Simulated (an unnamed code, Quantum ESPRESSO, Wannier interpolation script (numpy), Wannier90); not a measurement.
**GaCo: intrinsic spin Hall effect**

Wanted: a Wannier model of GaCo with spin–orbit coupling and its spin Hall conductivity.

Main program and level: unnamed code; PBE, plane waves, spinors with spin–orbit coupling; Wannier interpolation.

## (1) Set-up

Symmetry: Pm-3m, No. 221, cubic system. The conventional cell has a = 2.878 Å, b = 2.878 Å, c = 2.878 Å, α = 90.00°, β = 90.00°, γ = 90.00°. Ga has 8 Co at 2.49 Å nearest. Nearest to Co lie 8 Ga at 2.49 Å. Farther neighbours are not listed.

The cell is taken from the Crystallography Open Database. 

## (2) The state with spin–orbit coupling

Without spin–orbit coupling the anomalous Hall conductivity of a collinear magnet vanishes, so the run uses two-component states. It also sets the energy scale for the windows of the Wannier step. With the coupling on, the direction of the moments lowers the symmetry and decides which components may be finite. A path through the zone is solved too, as a test for the model.

Starting order: parallel moments, majority spin along (0.00, 0.00, 1.00).

input.yaml reads:

```yaml
crystal:
  lattice:
    - [2.878, 0.0, 0.0]
    - [0.0, 2.878, 0.0]
    - [0.0, 0.0, 2.878]
  atoms:
    - { symbol: Ga, position: [0.5, 0.5, 0.5] }
    - { symbol: Co, position: [0.0, 0.0, 0.0], spin: 2.0, spin_axis: [0.0, 0.0, 1.0] }
kpoints:
  mp_grid: { grid: [7, 7, 7] }
  band_path:
    path:
      - [0.0, 0.0, 0.0]
      - [0.0, 0.5, 0.0]
      - [0.5, 0.5, 0.0]
      - [0.0, 0.0, 0.0]
      - [0.5, 0.5, 0.5]
      - [0.0, 0.5, 0.0]
    npoints: 15
scf:
  occupations: { method: fermi_dirac, width: 0.05 }
  n_extra_bands: 16
  max_iter: 120
hamiltonian:
  xc: pbe
  pseudopotentials: { kind: nc_fr }
magnetization:
  noncollinear: true
  spin_orbit: true
basis:
  ecutwfc: 1040.0
output:
  write_bands: true
  eigenvalues: true
checkpoint:
  write: ck
```

Run with:

```
$ dft run input.yaml --threads 2 --pin off --max-ram 6144MiB --backend cpu --events-out ev --progress --plain --runs-dir out
```

Numbers of over 12 decimals in the logs are rounded to 6 here.

The program printed:

```text
Warning: basis.ecutwfc = 1040 eV is below the records' recommended 1306.14654 eV, and the density's cutoff is lower with it unless basis.ecutrho_ratio is high enough to keep the records' density cutoff: compare with a run at a higher cutoff
scf.n_extra_bands = 16 over 30 filled bands (N_el = 30.0): the run solves 46 bands
Engine: dft, aarch64-unknown-linux-gnu
Pseudopotentials: kind: nc_fr
Pseudopotential: Ga, nc_fr, valence charge 13, recommended cutoff 1088.45545 eV (normal), Ga.nc_fr.paw (PseudoDojo's, or run here from an input of PseudoDojo's: the run reads no file of this project's for it)
Pseudopotential: Co, nc_fr, valence charge 17, recommended cutoff 1306.14654 eV (normal), Co.nc_fr.paw (PseudoDojo's, or run here from an input of PseudoDojo's: the run reads no file of this project's for it)
Functional definition: PBE
  parameter kappa = 0.804
  parameter beta = 0.066725
  exchange = pbe_x(kappa = kappa, mu = beta*pi^2/3)
  correlation = pbe_c(beta = beta)
Crystal: 2 atoms, lattice volume = 23.838 Å³
Basis set: ecut = 1040 eV, 1839 PW (Γ)
Bands: 46, of which v1, the nominal top of the filled ones, is band 30 counted from 1 (29 counted from 0)
Symmetry: 8 space group operations + 8 with time reversal
Magnetic group: BNS 123.345 (UNI 1005), of the structure as read, at distance tolerance 2.9e-5 Å
k-points: 40 of 343 (time reversal used)
Projection manifold: j_resolved (fully-relativistic pseudo-atomic orbitals)
Non-local potential: Ga, projectors of the file, l = 0: 2, l = 1: 4, l = 2: 4
Non-local potential: Co, projectors of the file, l = 0: 2, l = 1: 4, l = 2: 4
Initial density: superposition of atomic densities (chi_scale 0.1, normalization cell)
Starting moments: Σ|m| = 2 μB on 1 of 2 sites
Initial wavefunctions: pseudopotential atomic-orbital guess
Functional: x = pbe(κ = 0.804, μ = 0.219515), c = pbe(β = 0.066725)
SCF iter   1: F=—  HF=-6245.278590 eV  |F-HF|=—  |Δ(HF+E_count)|=         —  Δρ=1.91e-1  dr2=4.09e0  dr2_m=1.99e0  ethr=3.10e-3  |M|=7.90e-1 ∫|m|=9.37e-1 μB  |m|>n=0.0e0 m-floor=0.0e0 τ_xc=0.0e0 mc-row=0.0e0  β_m=0.30  ⟨swp⟩=7.5  Hψ=12498  notcnv=0  defer=160
preconditioner: auto → none  [metal: Δε(μ)=0.026 eV  Ē_g=18.326 eV  σ=0.050 eV  W_gap=0.13  n_scr=6 (ndim 8)  ℏωp=35.7 eV  f_vac=0.000  D(μ)=1.63/eV (n_scr^D=18)  sad-step TF]
SCF iter   2: F=—  HF=-6244.804284 eV  |F-HF|=—  |Δ(HF+E_count)|=   4.74e-1  Δρ=1.28e-1  dr2=5.88e-1  dr2_m=8.89e-1  ethr=3.10e-3  |M|=8.46e-1 ∫|m|=1.02e0 μB  |m|>n=0.0e0 m-floor=0.0e0 τ_xc=4.8e-4 mc-row=0.0e0  β_m=0.30  ⟨swp⟩=2.5  Hψ=2616  notcnv=0  defer=338
SCF iter   3: F=—  HF=-6244.673592 eV  |F-HF|=—  |Δ(HF+E_count)|=   1.31e-1  Δρ=9.86e-2  dr2=1.21e-1  dr2_m=5.32e-1  ethr=1.96e-3  |M|=7.79e-1 ∫|m|=9.65e-1 μB  |m|>n=0.0e0 m-floor=0.0e0 τ_xc=4.6e-4 mc-row=0.0e0  β_m=0.30  ⟨swp⟩=2.1  Hψ=2399  notcnv=0  defer=338
SCF iter   4: F=—  HF=-6244.661312 eV  |F-HF|=—  |Δ(HF+E_count)|=   1.23e-2  Δρ=8.03e-2  dr2=7.28e-3  dr2_m=3.52e-1  ethr=4.03e-4  |M|=6.97e-1 ∫|m|=8.96e-1 μB  |m|>n=0.0e0 m-floor=0.0e0 τ_xc=3.7e-4 mc-row=0.0e0  β_m=0.30  ⟨swp⟩=2.9  Hψ=2892  notcnv=0  defer=338
SCF iter   5: F=—  HF=-6244.685354 eV  |F-HF|=—  |Δ(HF+E_count)|=   2.40e-2  Δρ=6.88e-2  dr2=6.84e-4  dr2_m=2.59e-1  ethr=2.43e-5  |M|=6.14e-1 ∫|m|=8.20e-1 μB  |m|>n=0.0e0 m-floor=0.0e0 τ_xc=3.1e-4 mc-row=0.0e0  β_m=0.30  ⟨swp⟩=2.0  Hψ=2492  notcnv=0  defer=338
SCF iter   6: F=—  HF=-6244.705177 eV  |F-HF|=—  |Δ(HF+E_count)|=   1.98e-2  Δρ=5.77e-2  dr2=5.10e-4  dr2_m=1.82e-1  ethr=2.28e-6  |M|=5.58e-1 ∫|m|=7.62e-1 μB  |m|>n=0.0e0 m-floor=0.0e0 τ_xc=3.1e-4 mc-row=0.0e0  β_m=0.30  ⟨swp⟩=2.0  Hψ=2775  notcnv=0  defer=338
SCF iter   7: F=—  HF=-6244.719858 eV  |F-HF|=—  |Δ(HF+E_count)|=   1.47e-2  Δρ=4.72e-2  dr2=2.75e-3  dr2_m=1.22e-1  ethr=1.70e-6  |M|=5.21e-1 ∫|m|=7.18e-1 μB  |m|>n=0.0e0 m-floor=0.0e0 τ_xc=3.4e-4 mc-row=0.0e0  β_m=0.30  ⟨swp⟩=2.0  Hψ=2677  notcnv=0  defer=338
SCF iter   8: F=—  HF=-6244.729339 eV  |F-HF|=—  |Δ(HF+E_count)|=   9.48e-3  Δρ=3.95e-2  dr2=2.02e-4  dr2_m=8.54e-2  ethr=1.70e-6  |M|=4.84e-1 ∫|m|=6.76e-1 μB  |m|>n=0.0e0 m-floor=0.0e0 τ_xc=3.8e-4 mc-row=0.0e0  β_m=0.30  ⟨swp⟩=2.0  Hψ=2713  notcnv=0  defer=338
SCF iter   9: F=—  HF=-6244.736337 eV  |F-HF|=—  |Δ(HF+E_count)|=   7.00e-3  Δρ=3.31e-2  dr2=2.17e-4  dr2_m=5.98e-2  ethr=6.73e-7  |M|=4.55e-1 ∫|m|=6.41e-1 μB  |m|>n=0.0e0 m-floor=0.0e0 τ_xc=4.3e-4 mc-row=0.0e0  β_m=0.30  ⟨swp⟩=2.2  Hψ=2771  notcnv=0  defer=344
Mixer restart at iter 9: flushing history
spin-set hold released at iteration 9 (site moments contracting): the magnetisation degrees of freedom join the quasi-Newton model from the next iteration; the mixer history was flushed
[...]
SCF iter  14: F=—  HF=-6244.763241 eV  |F-HF|=—  |Δ(HF+E_count)|=   4.06e-3  Δρ=1.03e-2  dr2=3.51e-5  dr2_m=5.77e-3  ethr=1.75e-7  |M|=2.00e-1 ∫|m|=2.95e-1 μB  |m|>n=0.0e0 m-floor=0.0e0 τ_xc=5.2e-4 mc-row=0.0e0  β_m=0.37  ⟨swp⟩=3.2  Hψ=3131  notcnv=0  defer=344
SCF iter  15: F=—  HF=-6244.767040 eV  |F-HF|=—  |Δ(HF+E_count)|=   3.80e-3  Δρ=3.33e-3  dr2=2.28e-4  dr2_m=6.15e-4  ethr=1.17e-7  |M|=1.15e-1 ∫|m|=1.41e-1 μB  |m|>n=0.0e0 m-floor=0.0e0 τ_xc=1.8e-4 mc-row=0.0e0  β_m=0.82  ⟨swp⟩=3.4  Hψ=4211  notcnv=0  defer=344
SCF iter  16: F=—  HF=-6244.767240 eV  |F-HF|=—  |Δ(HF+E_count)|=   2.00e-4  Δρ=3.50e-4  dr2=1.83e-6  dr2_m=7.45e-6  ethr=1.17e-7  |M|=1.38e-1 ∫|m|=1.69e-1 μB  |m|>n=0.0e0 m-floor=0.0e0 τ_xc=1.7e-4 mc-row=0.0e0  β_m=0.84  ⟨swp⟩=2.0  Hψ=3361  notcnv=0  defer=344
SCF iter  17: F=—  HF=-6244.767252 eV  |F-HF|=—  |Δ(HF+E_count)|=   1.29e-5  Δρ=1.52e-4  dr2=4.74e-7  dr2_m=1.48e-6  ethr=6.11e-9  |M|=1.34e-1 ∫|m|=1.63e-1 μB  |m|>n=0.0e0 m-floor=0.0e0 τ_xc=1.4e-4 mc-row=0.0e0  β_m=0.86  ⟨swp⟩=2.7  Hψ=2785  notcnv=0  defer=344
SCF iter  18: F=—  HF=-6244.767254 eV  |F-HF|=—  |Δ(HF+E_count)|=   2.04e-6  Δρ=7.73e-5  dr2=1.44e-7  dr2_m=3.70e-7  ethr=1.58e-9  |M|=1.33e-1 ∫|m|=1.60e-1 μB  |m|>n=0.0e0 m-floor=0.0e0 τ_xc=1.3e-4 mc-row=0.0e0  β_m=0.84  ⟨swp⟩=2.5  Hψ=2766  notcnv=0  defer=344
SCF iter  19: F=—  HF=-6244.767255 eV  |F-HF|=—  |Δ(HF+E_count)|=   3.17e-7  Δρ=5.18e-5  dr2=2.91e-8  dr2_m=1.50e-7  ethr=3.33e-10  |M|=1.32e-1 ∫|m|=1.59e-1 μB  |m|>n=0.0e0 m-floor=0.0e0 τ_xc=1.2e-4 mc-row=0.0e0  β_m=0.77  ⟨swp⟩=10.5  Hψ=8901  notcnv=0
SCF iter  20: F=—  HF=-6244.767255 eV  |F-HF|=—  |Δ(HF+E_count)|=   1.50e-7  Δρ=2.31e-5  dr2=2.07e-9  dr2_m=3.01e-8  ethr=9.71e-11  |M|=1.31e-1 ∫|m|=1.58e-1 μB  |m|>n=0.0e0 m-floor=0.0e0 τ_xc=1.2e-4 mc-row=0.0e0  β_m=0.87  ⟨swp⟩=3.8  Hψ=5337  notcnv=0
SCF iter  21: F=—  HF=-6244.767255 eV  |F-HF|=—  |Δ(HF+E_count)|=   3.98e-8  Δρ=1.38e-5  dr2=3.49e-8  dr2_m=3.53e-9  ethr=6.89e-12  |M|=1.31e-1 ∫|m|=1.57e-1 μB  |m|>n=0.0e0 m-floor=0.0e0 τ_xc=1.2e-4 mc-row=0.0e0  β_m=0.87  ⟨swp⟩=4.5  Hψ=5968  notcnv=0
SCF iter  22: F=—  HF=-6244.767255 eV  |F-HF|=—  |Δ(HF+E_count)|=  7.89e-10  Δρ=3.46e-6  dr2=2.19e-9  dr2_m=6.57e-10  ethr=6.89e-12  |M|=1.31e-1 ∫|m|=1.57e-1 μB  |m|>n=0.0e0 m-floor=0.0e0 τ_xc=1.2e-4 mc-row=0.0e0  β_m=0.70  ⟨swp⟩=3.4  Hψ=4576  notcnv=0
SCF iter  23: F=-6244.767255 eV  HF=-6244.767255 eV  |F-HF|=4.55e-12  |Δ(HF+E_count)|=  5.23e-10  Δρ=5.85e-7  dr2=8.16e-12  dr2_m=2.89e-11  ethr=6.89e-12  |M|=1.31e-1 ∫|m|=1.57e-1 μB  |m|>n=0.0e0 m-floor=0.0e0 τ_xc=1.1e-4 mc-row=0.0e0  ⟨swp⟩=3.2  Hψ=4402  notcnv=0
SCF 1 converged in 23 iterations: F = -6244.767255 eV  dr2 = 8.16e-12
NSCF: frozen V_eff on 76 k-points
SCF converged after 23 iterations
Magnetization: |M| = 0.1307 μB,  M = (-0.0000, +0.0000, +0.1307) μB
Absolute magnetization: 0.1569 μB (∫|m|)
  site 0: m = (+0.0000, -0.0000, -0.0036) μB, |m| = 0.0036 μB  (R = 1.03 Å)
  site 1: m = (-0.0000, -0.0000, +0.1433) μB, |m| = 0.1433 μB  (R = 1.03 Å)
Free energy (F): -6244.767255 eV
Harris-Foulkes:  -6244.767255 eV  (|F-HF|=4.55e-12)
Internal energy: -6244.753028 eV  (E = F + TS)
E sigma→0 (E₀):  -6244.760142 eV
Entropy (-TS):   -0.014227 eV (-7.113 meV/atom)
Fermi energy:    18.071754 eV
--- Per-component energies (eV) ---
  E_band       = -182.674320
  E_kinetic    = 3559.804842
  E_local      = -4309.147528  (includes V_loc(G=0)·N_el)
  E_nonlocal   = -1555.078562
  E_hartree    = 1532.119246
  E_xc         = -1334.834617
  E_vxc        = -942.491380  (∫ρ·V_xc dr)
  E_ewald      = -4137.616408
  E_smearing   = -0.014227  (= −TS)
  E_closure    = -0.000000  (closes the sum)
  Σ components = -6244.767255   (vs F -6244.767255, Δ=0.00e0)
--- Band table (eV; the first three rows and the last of 40) ---
  k-point 0: bands = [... 26 lower, 17.3007, 17.3496, 17.4214, 17.4456, 23.0368, 23.0384, 23.3445, 23.3461, ... 12 higher]
  k-point 1: bands = [... 26 lower, 17.1093, 17.1677, 17.3197, 17.4009, 20.9968, 21.0344, 23.8057, 23.8065, ... 12 higher]
  k-point 2: bands = [... 26 lower, 16.6588, 16.7389, 17.3066, 17.3988, 18.6338, 18.7847, 25.5095, 25.5145, ... 12 higher]
  k-point 39: bands = [... 26 lower, 17.7468, 17.7587, 19.0232, 19.0545, 19.8966, 19.8980, 21.2947, 21.3094, ... 12 higher]
```

Wall time 60 s (2 threads of Arm Neoverse V2, shared host); peak memory 0.51 GiB; 2 min of CPU time.

Reading the cycles: dr2 is the Hartree energy of the density residual (eV), the measure of convergence; HF is the Harris–Foulkes estimate of the energy, which meets the free energy F at convergence.

Numbers from this step:

```
Fermi energy  : 18.07 eV
magnetization : 0.1307 μB
```

Spin moment about the atom, smooth weight 0.5 Å wide by atom:

```csv
atom,x (μB),y (μB),z (μB),size
Ga1,0.000,0.000,-0.003,0.003
Co2,0.000,0.000,0.135,0.135
```

The largest moment falls to 0.13 μB, under the 0.15 μB that was set as the limit, so the next steps treat the state as non-magnetic and average over time reversal.

The cutoff lies under the one recommended for these potentials, to save time; total energies need not be converged at it.

## (3) Wannier functions

The dense sums are done on a tight-binding model made from this coarse mesh. The frozen window covers the Fermi energy, where the model has to be best; the outer window reaches high to give the trial orbitals states to project on.

Trial orbitals: Ga 4s, Ga 4p, Co 4s, Co 4p and Co 3d (26 spinor functions). The windows are counted from the Fermi energy of the run before: outer to 47.7 eV above it, frozen to 3.0 eV.

input.yaml, the sections that differ from step 2:

```yaml
kpoints:
  mp_grid: { grid: [7, 7, 7] }
checkpoint:
  read: ck
  post_process_only: true
output:
  wannier:
    kmesh: [5, 5, 5]
    projections:
      - { species: Ga, l: s, shell: 4 }
      - { species: Ga, l: p, shell: 4 }
      - { species: Co, l: s, shell: 4 }
      - { species: Co, l: p, shell: 4 }
      - { species: Co, l: d, shell: 3 }
    seedname: w
    disentanglement: { window: [5.8, 65.75], frozen_window: [5.8, 21.07] }
# crystal, scf, hamiltonian, magnetization, basis: as in step 2
```

The program printed:

```text
[...]
Co: the file doesn't list 4p, so it is added from the neutral free atom
[...]
Crystal: 2 atoms, lattice volume = 23.838 Å³
Basis set: ecut = 1040 eV, 1839 PW (Γ)
Bands: 46, of which v1, the nominal top of the filled ones, is band 30 counted from 1 (29 counted from 0)
Symmetry: 8 space group operations + 8 with time reversal
[...]
k-points: 40 of 343 (time reversal used)
Projection manifold: j_resolved (fully-relativistic pseudo-atomic orbitals)
[...]
Stability of the state it starts from, as read at its close in the noncollinear treatment: not read negative (Ritz values of 1 − χ₀K, real part plus size of imaginary part, from 0.14 to 0.24, by its mixing steps under the symmetry group of the SCF that read it)
Starting moments: Σ|m| = 2 μB on 1 of 2 sites; this step starts from the density that it was given
[...]
NSCF: frozen V_eff on 40 k-points
SCF 1: post-processed at a frozen density
[...]
WARN: eigensolver did not converge (k=0): 4 band(s) unlocked after 20 sweeps at ethr=1.19e-12 eV (storage-precision floor; scheduled 1.00e-12 eV) (lowest unlocked band 42, counted from 0; max residual 3.40e-2 eV among the unlocked bands, 3.40e-2 eV over every band; other slots of this pass that fall short are told together in one closing line; warning suppressed until the next SCF loop or pass starts)
WARN: eigensolver did not converge in 8 slots of this pass, the one above among them; of largest residual over every band (k=0): 4 band(s) unlocked (lowest unlocked band 42, counted from 0; max residual 3.40e-2 eV among the unlocked bands, 3.40e-2 eV over every band); of lowest unlocked band (k=0): band 42
the Wannier pass solved 21 of the 125 points of its mesh, and has the states at the others by symmetry: states obtained by the crystal's operations at points that were solved too leave a residual of 5.33e-13 eV (read by the count's bands and the next), within 8.33e-6 eV
[...]
post-processed at a frozen density (a non-self-consistent diagonalisation pass)
Frozen density: held to its close (this run's Kohn–Sham map moves it by 1.009 times the closing residual that it is held to, a close tighter than 2.5e-8 e/Å³ being held as that figure; up to 4 times is held)
Magnetization: |M| = 0.1307 μB,  M = (+0.0000, -0.0000, +0.1307) μB
Absolute magnetization: 0.1569 μB (∫|m|)
  site 0: m = (-0.0000, -0.0000, -0.0036) μB, |m| = 0.0036 μB  (R = 1.03 Å)
  site 1: m = (-0.0000, -0.0000, +0.1433) μB, |m| = 0.1433 μB  (R = 1.03 Å)
Free energy (F): -6244.767255 eV
[...]
Internal energy: -6244.753028 eV  (E = F + TS)
E sigma→0 (E₀):  -6244.760142 eV
Entropy (-TS):   -0.014227 eV (-7.113 meV/atom)
Fermi energy:    18.071754 eV
[...]
--- Band table (eV; the first three rows and the last of 40) ---
  k-point 0: bands = [... 26 lower, 17.3007, 17.3496, 17.4214, 17.4456, 23.0368, 23.0384, 23.3445, 23.3461, ... 12 higher]
  k-point 1: bands = [... 26 lower, 17.1093, 17.1677, 17.3197, 17.4009, 20.9968, 21.0344, 23.8057, 23.8065, ... 12 higher]
  k-point 2: bands = [... 26 lower, 16.6588, 16.7389, 17.3066, 17.3988, 18.6338, 18.7847, 25.5095, 25.5145, ... 12 higher]
  k-point 39: bands = [... 26 lower, 17.7468, 17.7587, 19.0232, 19.0545, 19.8966, 19.8980, 21.2947, 21.3094, ... 12 higher]
```

The job ended after 73 s (2 threads; peak memory 1.1 GiB).

The run warns that some states missed the solver's threshold; the test on the path below shows whether that reached the model.

The run wrote the overlaps, projections and energies for the next step.

[end of part 1 of 2]

[Logs and program files are shortened in this print: banners, set-up blocks, solver, clock and traceback lines can be left out without a mark of their own.]

[Logs are printed without paths, hosts, clocks, repeated set-up lines and the standing remarks that a program may print on its own settings, such as how far it seeks lower states.]

[Hosts, paths, dates, database ids (printed as entryN), source tags and the programs' standing remarks are cut or masked in the printed files.]

[Where a cell is said to come from a database of computed structures, the database is the Materials Project.]

[Lattice constants of own cells that a recipe calls measured were typed without a cited source.]

[This study's Quantum ESPRESSO runs used version 7.5.]
